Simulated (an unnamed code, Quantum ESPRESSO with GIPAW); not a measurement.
# C_Q, η_Q and the second-order shift of 23Na in NaOH

A plane-wave PAW calculation (PBEsol, the unnamed code) gives this electric field gradient, in 10²¹ V/m² and Cartesian axes, at one Na site of NaOH (atom 2; NaO5; site symmetry m):

```
      2.0025        0.0000        0.3337
      0.0000       -1.3362        0.0000
      0.3337        0.0000       -0.6662
```

23Na has spin 3/2, Q = 0.104 barn and |γ|/2π = 11.2688 MHz/T. The cell is the Cm form of a database entry, atoms relaxed, static and at 0 K. 

**Task.** Find C_Q, η_Q and ν_Q, and the shift and width of the central transition under fast MAS at 14.1 T and 16.4 T.

1. The tensor is symmetric and traceless. Its eigenvalues, ordered by size, are V_xx = -0.7073, V_yy = -1.3362 and V_zz = 2.0436.

2. η_Q = (V_xx − V_yy)/V_zz = 0.308.

3. C_Q = eQV_zz/h. One unit of 10²¹ V/m² with one barn gives 24.18 MHz, so C_Q = 24.18 × 0.104 × 2.0436 = 5.139 MHz. A spectrum shows its size, not its sign.

4. ν_Q = 3C_Q/[2I(2I−1)] = 2.570 MHz in size, and P_Q = |C_Q|√(1 + η²/3) = 5.220 MHz.

5. The resonances lie at ν0 = 158.89 and 184.81 MHz, so ν_Q/ν0 is 0.016 at most and second order holds. The centre of gravity moves by δ_Q = −(3/40)(P_Q/ν0)² F × 10⁶ ppm, with F = [I(I+1) − 3/4]/[I²(2I−1)²] = 0.3333: -27.0 ppm at 14.1 T and -19.9 ppm at 16.4 T.

6. Summing the second-order term over orientations gives a full width of 61.9 ppm (9.8 kHz) and 45.8 ppm (8.5 kHz). In ppm both fall as 1/B²: (14.1/16.4)² = 0.739. The spinning rate must pass the static width for this shape to show cleanly.

The run (unnamed code, SCF and fields at the nuclei, PBEsol, NaHO, 6 atoms, k-mesh 5×5×5, cutoff 420 eV) took 1.3 s on 4 threads of Arm Neoverse V2, shared host.

[Banner, clock, file and message-heading lines were taken out of the pw.x and gipaw.x logs.]

[Logs are printed without paths, hosts, clocks, repeated set-up lines and the standing remarks that a program may print on its own settings, such as how far it seeks lower states.]

[Hosts, paths, dates, database ids (printed as entryN), source tags and the programs' standing remarks are cut or masked in the printed files.]

[This study's Quantum ESPRESSO runs used a patched development version (8.0dev).]
